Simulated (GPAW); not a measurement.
K2S (Cmcm), K K edge of atom 1, with 6 K at 3.26 to 3.32 Å, 6 S at 3.33 to 3.41 Å and 2 K at 3.42 Å (14-fold, site symmetry 2/m). Method: GPAW, RPBE, full core hole (charged cell), 18-atom cell with 8.3 Å between holes, 3×3×3 k points, dipole transitions, Gaussian full width 0.9 eV up to 4 eV, rising linearly to 3.5 eV at 25 eV.

```xyz
6
Lattice="2.5470 -4.3858 0.0000 2.5470 4.3858 0.0000 0.0000 0.0000 6.5294" Properties=species:S:1:pos:R:3 pbc="T T T"
K     0.0000    0.0000    3.2647
K     0.0000    0.0000    0.0000
K     2.5470   -1.3771    4.8971
K     2.5470    1.3771    1.6323
S     2.5470    1.3947    4.8971
S     2.5470   -1.3947    1.6323
```

Energy from the lowest empty level; a common scale on which the isotropic spectrum has a mean of 1 over the first 20 eV.

| E (eV) | curve 1 | curve 2 | curve 3 |
| --- | --- | --- | --- |
| -2.00 | 0.00 | 0.00 | 0.00 |
| -1.25 | 0.00 | 0.00 | 0.00 |
| -0.50 | 0.00 | 0.00 | 0.00 |
| 0.25 | 0.01 | 0.01 | 0.02 |
| 1.00 | 0.05 | 0.05 | 0.25 |
| 1.75 | 0.20 | 0.18 | 2.53 |
| 2.50 | 2.13 | 1.78 | 3.23 |
| 3.25 | 2.71 | 2.53 | 1.96 |
| 4.00 | 1.97 | 2.23 | 1.25 |
| 4.75 | 1.15 | 1.51 | 0.39 |
| 5.50 | 0.89 | 0.94 | 0.15 |
| 6.25 | 0.61 | 0.54 | 0.17 |
| 7.00 | 0.43 | 0.38 | 0.34 |
| 7.75 | 0.39 | 0.46 | 0.55 |
| 8.50 | 0.62 | 0.70 | 0.69 |
| 9.25 | 0.90 | 0.93 | 0.75 |
| 10.00 | 0.98 | 0.97 | 0.81 |
| 10.75 | 0.82 | 0.79 | 0.90 |
| 11.50 | 0.72 | 0.71 | 0.96 |
| 12.25 | 0.89 | 0.88 | 1.06 |
| 13.00 | 1.12 | 1.07 | 1.07 |
| 13.75 | 1.21 | 1.10 | 1.09 |
| 14.50 | 1.20 | 1.07 | 1.27 |
| 15.25 | 1.19 | 1.07 | 1.51 |
| 16.00 | 1.18 | 1.12 | 1.59 |
| 16.75 | 1.15 | 1.14 | 1.44 |
| 17.50 | 1.09 | 1.13 | 1.17 |
| 18.25 | 1.02 | 1.10 | 0.91 |
| 19.00 | 0.93 | 1.01 | 0.75 |
| 19.75 | 0.83 | 0.89 | 0.69 |
| 20.50 | 0.74 | 0.80 | 0.69 |
| 21.25 | 0.69 | 0.77 | 0.71 |
| 22.00 | 0.72 | 0.81 | 0.74 |
| 22.75 | 0.80 | 0.88 | 0.78 |
| 23.50 | 0.90 | 0.95 | 0.82 |
| 24.25 | 0.98 | 0.97 | 0.83 |
| 25.00 | 1.01 | 0.95 | 0.81 |
| 25.75 | 0.99 | 0.90 | 0.78 |
| 26.50 | 0.95 | 0.83 | 0.77 |
| 27.25 | 0.90 | 0.77 | 0.79 |
| 28.00 | 0.87 | 0.73 | 0.86 |
| 28.75 | 0.87 | 0.74 | 0.96 |

Q: The curves are for the electric vector along different Cartesian axes of the cell as given, averaged over the symmetry-equivalent atoms. Which is which?

Curve 1: along y, main maxima 2.9 eV (2.91), 14.0 eV (1.21) and 25.1 eV (1.01). Curve 2: along x, main maxima 3.0 eV (2.58), 9.7 eV (0.99) and 16.7 eV (1.14). Curve 3: along z, main maxima 2.2 eV (3.59) and 15.9 eV (1.59). A K edge sees empty p states on the absorber. Each direction probes the empty orbitals that point along it. The crystal has 2 inequivalent K sites and not all are shown here, while a measurement adds them all. The mesh is coarse (0.30 Å⁻¹ between points), so small maxima may be mesh ripples.

Measured cost of the runs behind these results (GPAW, RPBE, K2S, cutoff 430 eV), all on 4 MPI ranks of Arm Neoverse V2, shared host:

| run | atoms | k-mesh | spectrum's k-mesh | empty bands | core hole | wall time |
| --- | --- | --- | --- | --- | --- | --- |
| SCF | 6 | 6×6×4 | – | – | – | 19 s |
| core-level spectrum | 18 | 3×3×3 | 3×3×3 | 262 | FCH | 10 min |

[Banner, clock and machine lines of the logs are left out without a mark of their own.]

[Logs are printed without paths, hosts, clocks, repeated set-up lines and the standing remarks that a program may print on its own settings, such as how far it seeks lower states.]

[Hosts, paths, dates, database ids (printed as entryN), source tags and the programs' standing remarks are cut or masked in the printed files.]

[Lists of maxima count a maximum above −3 eV only where it reaches 4 % of the highest in the window and stands out from its surroundings by 2 % of it (1.5 % where it reaches 55 %); shoulders and weaker maxima are passed over, and of the rest the first, up to two pre-edge ones and the few strongest are named.]
